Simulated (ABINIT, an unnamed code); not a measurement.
**Hf (Hafnium): phonons and their coupling to the electrons**

Wanted: the coupling constant λ of Hf (Hafnium) at ambient pressure.

Program: ABINIT 10.8.3. Level of theory: DFT PBE, scalar-relativistic, plane waves, PseudoDojo norm-conserving pseudopotentials. Results are calculated unless marked as measured.

This is a report of a sequence of runs, with most program output left out.

## Step 1: The structure

Symmetry: P6_3/mmc, No. 194, hexagonal system. Conventional cell: a = 3.197 Å, b = 3.197 Å, c = 5.058 Å, α = 90.00°, β = 90.00°, γ = 120.00°. Nearest to Hf lie 12 Hf at 3.13 to 3.20 Å.

As a file:

```
Hf
1.0
     3.19670    0.00000    0.00000
    -1.59835    2.76842    0.00000
     0.00000    0.00000    5.05780
Hf
2
Direct
  0.33333 0.66667 0.25000
  0.66667 0.33333 0.75000
```

## Step 2: A first look

A first run with smearing and empty bands tells whether the crystal has a gap, which decides between fixed occupations and smearing later on.

Contents of probe.abi:

```
# ground state
tolvrs 1.0d-08
prtden 1
prtwf 1

# basis, mesh and filling
ecut 25.0
ngkpt 6 6 4
nshiftk 1
shiftk 0.0 0.0 0.0
istwfk *1
occopt 7
tsmear 0.005
nband 19
nstep 100
diemac 9.0
prtebands 0
prtgsr 0

# cell and atoms
acell 6.040887503 6.040887503 9.557856793
rprim 
    1.0 0.0 0.0
    -0.5 0.8660254038 0.0
    0.0 0.0 1.0
ntypat 1
znucl 72
natom 2
typat 1 1
xred 
    1/3 2/3 0.25
    2/3 1/3 0.75
pp_dirpath "./pseudo"
pseudos "Hf.upf"
```

The run is started by

```bash
OMP_NUM_THREADS=1 mpirun -n 16 abinit probe.abi > probe.log
```

Elapsed: 3.2 s, on 16 MPI ranks of Arm Neoverse V2, shared host.

Numbers from this step:

- volume per atom: 22.38 Å³
- pressure: 0.4603 GPa
- gap on the k-mesh: 0 eV

No gap opens on this mesh, so smearing is kept; the printed pressure holds the stress of the finite basis too.

## Step 3: Relaxing the cell and atoms

The harmonic expansion needs vanishing forces, and a free crystal bears no stress, so cell and atoms are brought to rest. Stress is more sensitive to the basis than forces are: the last 3 Ha under the cutoff are smoothed with ecutsm, and the cutoff is raised above that of the later runs.

Contents of relax.abi:

```
# relaxation
ionmov 2
optcell 2
dilatmx 1.08
ntime 40
tolmxf 1.0d-05
tolvrs 1.0d-14
prtwf 0
prtden 0
chksymtnons 0

# basis, mesh and filling
ecut 32.0
ecutsm 3.0
ngkpt 12 12 6
nshiftk 1
shiftk 0.0 0.0 0.0
istwfk *1
occopt 7
tsmear 0.01
nband 19
nstep 100
diemac 1000000.0
prtebands 0
prtgsr 0

# cell and atoms
acell 6.040887503 6.040887503 9.557856793
rprim 
    1.0 0.0 0.0
    -0.5 0.8660254038 0.0
    0.0 0.0 1.0
ntypat 1
znucl 72
natom 2
typat 1 1
xred 
    1/3 2/3 0.25
    2/3 1/3 0.75
pp_dirpath "./pseudo"
pseudos "Hf.upf"
```

The run is started by

```bash
OMP_NUM_THREADS=1 mpirun -n 16 abinit relax.abi > relax.log
```

Elapsed: 52 s, on 16 MPI ranks.

Step by step:

| step | energy less that of the first step (eV) | largest force (eV/Å) | volume (Å³) |
| --- | --- | --- | --- |
| 1 | 0.0000 | 0.0000 | 44.76 |
| 2 | -0.0006 | 0.0000 | 44.88 |
| 3 | -0.0010 | 0.0000 | 45.12 |
| 4 | -0.0010 | 0.0000 | 45.12 |
| 5 | -0.0010 | 0.0000 | 45.12 |
| 6 | -0.0010 | 0.0000 | 45.12 |
| 7 | -0.0010 | 0.0000 | 45.12 |

| conventional cell, symmetrised | before | after | change |
| --- | --- | --- | --- |
| a (Å) | 3.197 | 3.205 | +0.2 % |
| b (Å) | 3.197 | 3.205 | +0.2 % |
| c (Å) | 5.058 | 5.074 | +0.3 % |
| volume (Å³/atom) | 22.38 | 22.56 | +0.8 % |

Final coordinates:

```xyz
2
Lattice="3.2046 0.0000 0.0000 -1.6023 2.7753 0.0000 0.0000 0.0000 5.0736" Properties=species:S:1:pos:R:3 pbc="T T T"
Hf    0.0000    1.8502    1.2684
Hf    1.6023    0.9251    3.8052
```

This step gave:

```yaml
volume_per_atom: 22.56 Å³
pressure: -5.24e-4 GPa
```

The volume changes by +0.8 % in this run and stands +0.8 % from the first cell.

## Step 4: Ground state

The response is built on these wavefunctions, so the potential is converged far more tightly than an energy would need. Smearing stays on, as the first look found no gap above 0.3 eV.

Contents of gs.abi:

```
# ground state
tolvrs 1.0d-16
prtden 1
prtwf 1

# basis, mesh and filling
ecut 25.0
ngkpt 12 12 6
nshiftk 1
shiftk 0.0 0.0 0.0
istwfk *1
occopt 7
tsmear 0.01
nband 19
nstep 100
diemac 1000000.0
prtebands 0
prtgsr 0

# cell and atoms
acell 6.055819607 6.055819607 9.587652379
rprim 
    1.0 0.0 0.0
    -0.5 0.8660254038 0.0
    0.0 0.0 1.0
ntypat 1
znucl 72
natom 2
typat 1 1
xred 
    1/3 2/3 0.25
    2/3 1/3 0.75
pp_dirpath "./pseudo"
pseudos "Hf.upf"
```

The run is started by

```bash
OMP_NUM_THREADS=1 mpirun -n 16 abinit gs.abi > gs.log
```

The job ended after 7 s (16 MPI ranks; 1.8 min of CPU time).

This step gave:

| Quantity | Value |
| --- | --- |
| pressure | -0.5687 GPa |

The cell stands at -0.57 GPa: the relaxation ran with a smoothed and higher cutoff, and the difference is a stress of the finite basis.

## Step 5: Zone-centre response

At q = 0 one unit cell holds all displacements. The response is solved for single atoms along the cell's directions, and symmetry skips those that follow from others. The crystal is treated as a metal, which screens a static field, so no field response is asked.

Contents of dfpt_gamma.abi:

```

# common to the responses
getwfk_filepath "gso_WFK"
kptopt 2
nqpt 1
qpt 0.0 0.0 0.0
asr 0
chneut 0

# displacements
rfphon 1
rfatpol 1 2
rfdir 1 1 1
tolvrs 1.0d-10
prtwf 0
prtpot 1

# basis, mesh and filling
ecut 25.0
ngkpt 12 12 6
nshiftk 1
shiftk 0.0 0.0 0.0
istwfk *1
occopt 7
tsmear 0.01
nband 19
nstep 100
diemac 1000000.0
prtebands 0
prtgsr 0

# cell and atoms
acell 6.055819607 6.055819607 9.587652379
rprim 
    1.0 0.0 0.0
    -0.5 0.8660254038 0.0
    0.0 0.0 1.0
ntypat 1
znucl 72
natom 2
typat 1 1
xred 
    1/3 2/3 0.25
    2/3 1/3 0.75
pp_dirpath "./pseudo"
pseudos "Hf.upf"
```

The run is started by

```bash
OMP_NUM_THREADS=1 mpirun -n 16 abinit dfpt_gamma.abi > dfpt_gamma.log
```

It took 28 s on 16 MPI ranks; 7.5 min of CPU time.

This step gave:

```
largest acoustic frequency at the zone centre before the sum rule : 2.46 cm⁻¹
highest optical zone-centre mode (no LO-TO term)                  : 102.4 cm⁻¹
lowest optical zone-centre mode                                   : 77.92 cm⁻¹
```

The acoustic modes at Γ come out as far as 2.5 cm⁻¹ from zero, where they should vanish, a small numerical error.

## Step 6: Linear response on the mesh

Linear response treats each wavevector of the 4×4×2 mesh in the unit cell; the first-order potentials are kept for the electron-phonon matrix elements.

Contents of dfpt_q.abi:

```
ndtset 7

# wavevectors
qpt1 0.25 0.0 0.0
qpt2 0.5 0.0 0.0
qpt3 0.25 0.25 0.0
qpt4 0.0 0.0 0.5
qpt5 0.25 0.0 0.5
qpt6 0.5 0.0 0.5
qpt7 0.25 0.25 0.5

# displacements
getwfk_filepath "gso_WFK"
getwfq_filepath "gso_WFK"
kptopt 3
nqpt 1
rfphon 1
rfatpol 1 2
rfdir 1 1 1
tolvrs 1.0d-10
prtwf 0
prtpot 1

# basis, mesh and filling
ecut 25.0
ngkpt 12 12 6
nshiftk 1
shiftk 0.0 0.0 0.0
istwfk *1
occopt 7
tsmear 0.01
nband 19
nstep 100
diemac 1000000.0
prtebands 0
prtgsr 0

# cell and atoms
acell 6.055819607 6.055819607 9.587652379
rprim 
    1.0 0.0 0.0
    -0.5 0.8660254038 0.0
    0.0 0.0 1.0
ntypat 1
znucl 72
natom 2
typat 1 1
xred 
    1/3 2/3 0.25
    2/3 1/3 0.75
pp_dirpath "./pseudo"
pseudos "Hf.upf"
```

The run is started by

```bash
OMP_NUM_THREADS=1 mpirun -n 16 abinit dfpt_q.abi > dfpt_q.log
```

Elapsed: 17 min, on 16 MPI ranks.

Read from the output:

```yaml
lowest_mode_on_the_q_mesh_acoustic_ones_at_the_zone_centre_apart: 47.84 cm⁻¹
```

Frequencies (cm⁻¹) before the sum rule at the irreducible wavevectors but Γ, which is solved apart; negative means imaginary. Frequencies by wavevector:

| q (fractions) | star | mode 1 | mode 2 | mode 3 | mode 4 | mode 5 | mode 6 |
| --- | --- | --- | --- | --- | --- | --- | --- |
| 0.25 0 0 | 6 | 47.84 | 52.64 | 94.63 | 105.6 | 107.4 | 118.9 |
| 0.5 0 0 | 3 | 63.85 | 71.19 | 117.6 | 118.8 | 122.6 | 131.8 |
| 0.25 0.25 0 | 6 | 77.3 | 94.94 | 102.2 | 110.7 | 120.1 | 140.9 |
| 0 0 0.5 | 1 | 55.21 | 55.21 | 55.21 | 55.21 | 105.8 | 105.8 |
| 0.25 0 0.5 | 6 | 79.58 | 79.58 | 83.74 | 83.75 | 127.6 | 127.6 |
| 0.5 0 0.5 | 3 | 96.45 | 96.45 | 98.07 | 98.07 | 144.8 | 144.8 |
| 0.25 0.25 0.5 | 6 | 65 | 65 | 125 | 125 | 139.6 | 139.6 |

## Step 7: Dispersion

anaddb transforms the dynamical matrices to force constants and back along the path; points of the mesh come back as solved, but for the sum rule and, in polar crystals, the LO-TO term at Γ; the rest is interpolation.

Contents of anaddb.abi:

```
ddb_filepath "all_DDB"
output_file "anaddb.abo"
outdata_prefix "anaddb"
ifcflag 1
ngqpt 4 4 2
nqshft 1
q1shft 0.0 0.0 0.0
asr 1
chneut 0
dipdip 0
dipquad 0
quadquad 0
enunit 0
eivec 0
nph1l 93
qph1l 
    0.0 0.0 0.0 1.0
    0.05 0.0 0.0 1.0
    0.1 0.0 0.0 1.0
    0.15 0.0 0.0 1.0
    0.2 0.0 0.0 1.0
    0.25 0.0 0.0 1.0
    0.3 0.0 0.0 1.0
    0.35 0.0 0.0 1.0
    0.4 0.0 0.0 1.0
    0.45 0.0 0.0 1.0
    0.5 0.0 0.0 1.0
    0.48333333 0.03333333 0.0 1.0
    0.46666667 0.06666667 0.0 1.0
    0.45 0.1 0.0 1.0
    0.43333333 0.13333333 0.0 1.0
    0.41666667 0.16666667 0.0 1.0
    0.4 0.2 0.0 1.0
    0.38333333 0.23333333 0.0 1.0
    0.36666667 0.26666667 0.0 1.0
    0.35 0.3 0.0 1.0
    0.33333333 0.33333333 0.0 1.0
    0.3 0.3 0.0 1.0
    0.26666667 0.26666667 0.0 1.0
    0.23333333 0.23333333 0.0 1.0
    0.2 0.2 0.0 1.0
    0.16666667 0.16666667 0.0 1.0
    0.13333333 0.13333333 0.0 1.0
    0.1 0.1 0.0 1.0
    0.06666667 0.06666667 0.0 1.0
    0.03333333 0.03333333 0.0 1.0
    0.0 0.0 0.0 1.0
    0.0 0.0 0.05 1.0
    0.0 0.0 0.1 1.0
    0.0 0.0 0.15 1.0
    0.0 0.0 0.2 1.0
    0.0 0.0 0.25 1.0
    0.0 0.0 0.3 1.0
    0.0 0.0 0.35 1.0
    0.0 0.0 0.4 1.0
    0.0 0.0 0.45 1.0
    0.0 0.0 0.5 1.0
    0.05 0.0 0.5 1.0
    0.1 0.0 0.5 1.0
    0.15 0.0 0.5 1.0
    0.2 0.0 0.5 1.0
    0.25 0.0 0.5 1.0
    0.3 0.0 0.5 1.0
    0.35 0.0 0.5 1.0
    0.4 0.0 0.5 1.0
    0.45 0.0 0.5 1.0
    0.5 0.0 0.5 1.0
    0.48333333 0.03333333 0.5 1.0
    0.46666667 0.06666667 0.5 1.0
    0.45 0.1 0.5 1.0
    0.43333333 0.13333333 0.5 1.0
    0.41666667 0.16666667 0.5 1.0
    0.4 0.2 0.5 1.0
    0.38333333 0.23333333 0.5 1.0
    0.36666667 0.26666667 0.5 1.0
    0.35 0.3 0.5 1.0
    0.33333333 0.33333333 0.5 1.0
    0.3 0.3 0.5 1.0
    0.26666667 0.26666667 0.5 1.0
    0.23333333 0.23333333 0.5 1.0
    0.2 0.2 0.5 1.0
    0.16666667 0.16666667 0.5 1.0
    0.13333333 0.13333333 0.5 1.0
    0.1 0.1 0.5 1.0
    0.06666667 0.06666667 0.5 1.0
    0.03333333 0.03333333 0.5 1.0
    0.0 0.0 0.5 1.0
    0.5 0.0 0.5 1.0
    0.5 0.0 0.45 1.0
    0.5 0.0 0.4 1.0
    0.5 0.0 0.35 1.0
    0.5 0.0 0.3 1.0
    0.5 0.0 0.25 1.0
    0.5 0.0 0.2 1.0
    0.5 0.0 0.15 1.0
    0.5 0.0 0.1 1.0
    0.5 0.0 0.05 1.0
    0.5 0.0 0.0 1.0
    0.33333333 0.33333333 0.5 1.0
    0.33333333 0.33333333 0.45 1.0
    0.33333333 0.33333333 0.4 1.0
    0.33333333 0.33333333 0.35 1.0
    0.33333333 0.33333333 0.3 1.0
    0.33333333 0.33333333 0.25 1.0
    0.33333333 0.33333333 0.2 1.0
    0.33333333 0.33333333 0.15 1.0
    0.33333333 0.33333333 0.1 1.0
    0.33333333 0.33333333 0.05 1.0
    0.33333333 0.33333333 0.0 1.0
```

Contents of mrgddb.in:

```
all_DDB
merged
8
dfpt_gammao_DDB
dfpt_qo_DS1_DDB
dfpt_qo_DS2_DDB
dfpt_qo_DS3_DDB
dfpt_qo_DS4_DDB
dfpt_qo_DS5_DDB
dfpt_qo_DS6_DDB
dfpt_qo_DS7_DDB
```

The run is started by

```bash
mrgddb < mrgddb.in > mrgddb.log
OMP_NUM_THREADS=1 anaddb anaddb.abi > anaddb.log
```

It took 0.52 s on 1 thread.

Numbers from this step:

```
lowest frequency on the path : 0 cm⁻¹
```

Anaddb. Phonon branches along the path, in cm⁻¹:

| point | branch 1 | branch 2 | branch 3 | branch 4 | branch 5 | branch 6 |
| --- | --- | --- | --- | --- | --- | --- |
| Γ | 0 | 0 | 0 | 78 | 78 | 102 |
| halfway | 48 | 53 | 95 | 106 | 107 | 119 |
| M | 64 | 71 | 118 | 119 | 123 | 132 |
| halfway | 79 | 86 | 112 | 113 | 120 | 142 |
| K | 98 | 98 | 106 | 106 | 116 | 148 |
| halfway | 58 | 70 | 90 | 109 | 119 | 119 |
| Γ | 0 | 0 | 0 | 78 | 78 | 102 |
| halfway | 30 | 30 | 67 | 72 | 72 | 109 |
| A | 55 | 55 | 55 | 55 | 106 | 106 |
| halfway | 80 | 80 | 84 | 84 | 128 | 128 |
| L | 96 | 96 | 98 | 98 | 145 | 145 |
| halfway | 70 | 70 | 123 | 123 | 143 | 143 |
| H | 59 | 59 | 134 | 134 | 141 | 141 |
| halfway | 70 | 70 | 102 | 102 | 130 | 130 |
| A | 55 | 55 | 55 | 55 | 106 | 106 |
| jump to L | 96 | 96 | 98 | 98 | 145 | 145 |
| halfway | 75 | 86 | 110 | 113 | 130 | 142 |
| M | 64 | 71 | 118 | 119 | 123 | 132 |
| jump to H | 59 | 59 | 134 | 134 | 141 | 141 |
| halfway | 75 | 75 | 121 | 128 | 128 | 144 |
| K | 98 | 98 | 106 | 106 | 116 | 148 |

All branches are real along the path.

## Step 8: Sums over the zone

Sums over the zone need many more wavevectors than were solved, so the interpolation is sampled on a dense mesh.

Contents of anaddb.abi:

```
ddb_filepath "all_DDB"
output_file "anaddb.abo"
outdata_prefix "anaddb"
ifcflag 1
ngqpt 4 4 2
nqshft 1
q1shft 0.0 0.0 0.0
asr 1
chneut 0
dipdip 0
dipquad 0
quadquad 0
prtdos 2
ng2qpt 16 16 9
dosdeltae 4.5563e-06
ntemper 11
temperinc 100.0
tempermin 0.0
```

The run is started by

```bash
OMP_NUM_THREADS=1 anaddb anaddb.abi > anaddb.log
```

Run time: 0.56 s. Hardware: 1 thread.

This step gave:

| Quantity | Value |
| --- | --- |
| share of modes beyond 3i cm⁻¹ on the dense interpolated mesh | 0 |
| zero-point energy per atom | 18.6 meV |
| heat capacity at 300 K | 24.44 J/(mol atoms K) |
| vibrational entropy at 300 K | 44.65 J/(mol atoms K) |

The phonon density of states has structure finer than the step of the table below, so its rows give means over 5 cm⁻¹, whole bins alone (the curve runs from -30 to 175 cm⁻¹). Peaks (cm⁻¹: height): 69.0: 0.105, 104.0: 0.0870, 122.0: 0.102, 141.0: 0.0925.

Tetrahedra. Phonon density of states against wavenumber; means over each step:

| wavenumber (cm⁻¹) | phonon density of states (1/cm⁻¹/cell) |
| --- | --- |
| 0 | 2.5e-6 |
| 5 | 6.4e-5 |
| 10 | 2.3e-4 |
| 15 | 6.5e-4 |
| 20 | 0.00140 |
| 25 | 0.00231 |
| 30 | 0.00367 |
| 35 | 0.00539 |
| 40 | 0.00756 |
| 45 | 0.0105 |
| 50 | 0.0147 |
| 55 | 0.0202 |
| 60 | 0.0313 |
| 65 | 0.0654 |
| 70 | 0.0908 |
| 75 | 0.0655 |
| 80 | 0.0563 |
| 85 | 0.0517 |
| 90 | 0.0475 |
| 95 | 0.0407 |
| 100 | 0.0576 |
| 105 | 0.0823 |
| 110 | 0.0774 |
| 115 | 0.0785 |
| 120 | 0.0842 |
| 125 | 0.0777 |
| 130 | 0.0645 |
| 135 | 0.0635 |
| 140 | 0.0732 |
| 145 | 0.0232 |
| 150 | 2.3e-4 |
| 155 | 0 |

Harmonic thermodynamic functions per atom, summed over the density of states scaled to three modes an atom; melting is ignored. Thermodynamic functions:

| T (K) | F_vib (meV/atom) | S (J/mol-atom/K) | C_V (J/mol-atom/K) |
| --- | --- | --- | --- |
| 0 | 18.6 | 0 | 0 |
| 50 | 17.51 | 7.021 | 13.24 |
| 100 | 10.59 | 19.16 | 20.89 |
| 200 | -18.16 | 34.85 | 23.82 |
| 300 | -59.68 | 44.65 | 24.44 |
| 400 | -109.8 | 51.71 | 24.66 |
| 500 | -166.3 | 57.23 | 24.76 |
| 600 | -228.1 | 61.75 | 24.82 |
| 700 | -294.1 | 65.58 | 24.85 |
| 800 | -363.8 | 68.89 | 24.87 |
| 900 | -436.8 | 71.83 | 24.89 |
| 1000 | -512.6 | 74.45 | 24.9 |

At 300 K the heat capacity has reached 98 % of the Dulong-Petit value.

## Step 9: Levels on a dense mesh

The coupling is a sum over pairs of states at the Fermi level and needs a much denser mesh than the density does.

Contents of nscf.abi:

```
# bands on a dense mesh
iscf -2
getden_filepath "gso_DEN"
tolwfr 1.0d-16
nbdbuf 2
prtwf 1

# basis, mesh and filling
ecut 25.0
ngkpt 24 24 12
nshiftk 1
shiftk 0.0 0.0 0.0
istwfk *1
occopt 7
tsmear 0.01
nband 19
nstep 100
diemac 1000000.0
prtebands 0
prtgsr 0

# cell and atoms
acell 6.055819607 6.055819607 9.587652379
rprim 
    1.0 0.0 0.0
    -0.5 0.8660254038 0.0
    0.0 0.0 1.0
ntypat 1
znucl 72
natom 2
typat 1 1
xred 
    1/3 2/3 0.25
    2/3 1/3 0.75
pp_dirpath "./pseudo"
pseudos "Hf.upf"
```

The run is started by

```bash
OMP_NUM_THREADS=1 mpirun -n 16 abinit nscf.abi > nscf.log
```

It took 36 s on 16 MPI ranks.

## Step 10: Coupling on the Fermi surface

The double-delta sum over the Fermi surface is done by tetrahedra, which need no width.

Contents of eph.abi:

```
# electron-phonon driver
optdriver 7
eph_task 1
getwfk_filepath "nscfo_WFK"
getddb_filepath "all_DDB"
getdvdb_filepath "all_DVDB"
ddb_ngqpt 4 4 2
eph_intmeth 2
eph_fsewin 0.15
symdynmat 0
dipdip 0
dipquad 0
quadquad 0
ph_ngqpt 12 12 12
ph_nqshift 1
ph_qshift 0.0 0.0 0.0
ph_intmeth 1
ph_smear 3.0 meV
ph_ndivsm 8
ph_nqpath 8
ph_qpath 
    0.0 0.0 0.0
    0.5 0.0 0.0
    0.33333333 0.33333333 0.0
    0.0 0.0 0.0
    0.0 0.0 0.5
    0.5 0.0 0.5
    0.33333333 0.33333333 0.5
    0.0 0.0 0.5
prtphdos 0

# basis, mesh and filling
ecut 25.0
ngkpt 24 24 12
nshiftk 1
shiftk 0.0 0.0 0.0
istwfk *1
occopt 7
tsmear 0.01
nband 19
nstep 100
diemac 1000000.0
prtebands 0
prtgsr 0

# cell and atoms
acell 6.055819607 6.055819607 9.587652379
rprim 
    1.0 0.0 0.0
    -0.5 0.8660254038 0.0
    0.0 0.0 1.0
ntypat 1
znucl 72
natom 2
typat 1 1
xred 
    1/3 2/3 0.25
    2/3 1/3 0.75
pp_dirpath "./pseudo"
pseudos "Hf.upf"
```

The run is started by

```bash
mrgdv merge all_DVDB dfpt_gammao_POT1 dfpt_gammao_POT3 dfpt_qo_DS1_POT1 dfpt_qo_DS1_POT2 dfpt_qo_DS1_POT3 dfpt_qo_DS2_POT1 dfpt_qo_DS2_POT2 dfpt_qo_DS2_POT3 dfpt_qo_DS3_POT1 dfpt_qo_DS3_POT3 dfpt_qo_DS4_POT1 dfpt_qo_DS4_POT3 dfpt_qo_DS5_POT1 dfpt_qo_DS5_POT2 dfpt_qo_DS5_POT3 dfpt_qo_DS6_POT1 dfpt_qo_DS6_POT2 dfpt_qo_DS6_POT3 dfpt_qo_DS7_POT1 dfpt_qo_DS7_POT3
OMP_NUM_THREADS=1 mpirun -n 16 abinit eph.abi > eph.log
```

Elapsed: 44 s, on 16 MPI ranks.

Read from the output:

* electron-phonon coupling constant: 0.49
* density of states at the Fermi level: 1.374 states/eV/cell
* logarithmic mean frequency weighted by the coupling: 135.4 K

Couplings of single modes at the solved wavevectors; frequencies and widths converted from Hartree. Mode couplings, the first 40 of 45 rows:

| q (fractions) | mode | frequency (cm⁻¹) | lambda | linewidth (GHz) |
| --- | --- | --- | --- | --- |
| 0 0 0 | 4 | 77.9 | 1.119 | 108.9 |
| 0 0 0 | 5 | 77.9 | 1.105 | 107.5 |
| 0 0 0 | 6 | 102.5 | 2.807 | 473 |
| 0.25 0 0 | 1 | 47.8 | 0.0072 | 0.26 |
| 0.25 0 0 | 2 | 52.7 | 0.0753 | 3.36 |
| 0.25 0 0 | 3 | 94.6 | 0.0847 | 12.17 |
| 0.25 0 0 | 4 | 105.6 | 0.0074 | 1.32 |
| 0.25 0 0 | 5 | 107.4 | 0.0289 | 5.34 |
| 0.25 0 0 | 6 | 118.8 | 0.0437 | 9.91 |
| 0.5 0 0 | 1 | 63.8 | 0.1047 | 6.84 |
| 0.5 0 0 | 2 | 71.2 | 0.0804 | 6.54 |
| 0.5 0 0 | 3 | 117.7 | 0.0024 | 0.54 |
| 0.5 0 0 | 4 | 118.8 | 0.0229 | 5.18 |
| 0.5 0 0 | 5 | 122.6 | 0.0372 | 8.97 |
| 0.5 0 0 | 6 | 131.8 | 0.0608 | 16.95 |
| 0.25 0.25 0 | 1 | 77.3 | 0.0827 | 7.93 |
| 0.25 0.25 0 | 2 | 94.9 | 0.0699 | 10.11 |
| 0.25 0.25 0 | 3 | 102.2 | 0.2858 | 47.9 |
| 0.25 0.25 0 | 4 | 110.7 | 0.1995 | 39.27 |
| 0.25 0.25 0 | 5 | 120.1 | 0.2694 | 62.35 |
| 0.25 0.25 0 | 6 | 140.9 | 0.0571 | 18.19 |
| 0 0 0.5 | 1 | 55.2 | 0.0064 | 0.31 |
| 0 0 0.5 | 2 | 55.2 | 0.0065 | 0.32 |
| 0 0 0.5 | 3 | 55.2 | 0.0083 | 0.41 |
| 0 0 0.5 | 4 | 55.2 | 0.0083 | 0.41 |
| 0 0 0.5 | 5 | 105.9 | 0.0505 | 9.07 |
| 0 0 0.5 | 6 | 105.9 | 0.0505 | 9.07 |
| 0.25 0 0.5 | 1 | 79.5 | 6.00e-4 | 0.06 |
| 0.25 0 0.5 | 2 | 79.5 | 6.00e-4 | 0.06 |
| 0.25 0 0.5 | 3 | 83.7 | 0.0382 | 4.3 |
| 0.25 0 0.5 | 4 | 83.7 | 0.0382 | 4.3 |
| 0.25 0 0.5 | 5 | 127.6 | 0.0234 | 6.11 |
| 0.25 0 0.5 | 6 | 127.6 | 0.0234 | 6.11 |
| 0.5 0 0.5 | 1 | 96.4 | 0.0088 | 1.31 |
| 0.5 0 0.5 | 2 | 96.4 | 0.0087 | 1.3 |
| 0.5 0 0.5 | 3 | 98.1 | 0.0093 | 1.43 |
| 0.5 0 0.5 | 4 | 98.1 | 0.0093 | 1.44 |
| 0.5 0 0.5 | 5 | 144.8 | 0.0061 | 2.06 |
| 0.5 0 0.5 | 6 | 144.8 | 0.0061 | 2.06 |
| 0.25 0.25 0.5 | 1 | 65 | 0.1013 | 6.87 |

The run also writes an interpolated α²F; it is smeared by 3 meV, which distorts soft spectra, and is not used here.

λ sums to 0.49 on the q mesh, where the acoustic modes at Γ count as zero; the strongest single coupling, 2.8, is that of mode 6 at q = (0 0 0) (the Gaussian sums give totals of 0.48 and 0.79), a spike that the Gaussian sums don't show.

(Continued in part 2 of 2.)

[Host names and launcher messages were left out of these logs when they were recorded.]

[Logs are printed without paths, hosts, clocks, repeated set-up lines and the standing remarks that a program may print on its own settings, such as how far it seeks lower states.]

[Hosts, paths, dates, database ids (printed as entryN), source tags and the programs' standing remarks are cut or masked in the printed files.]
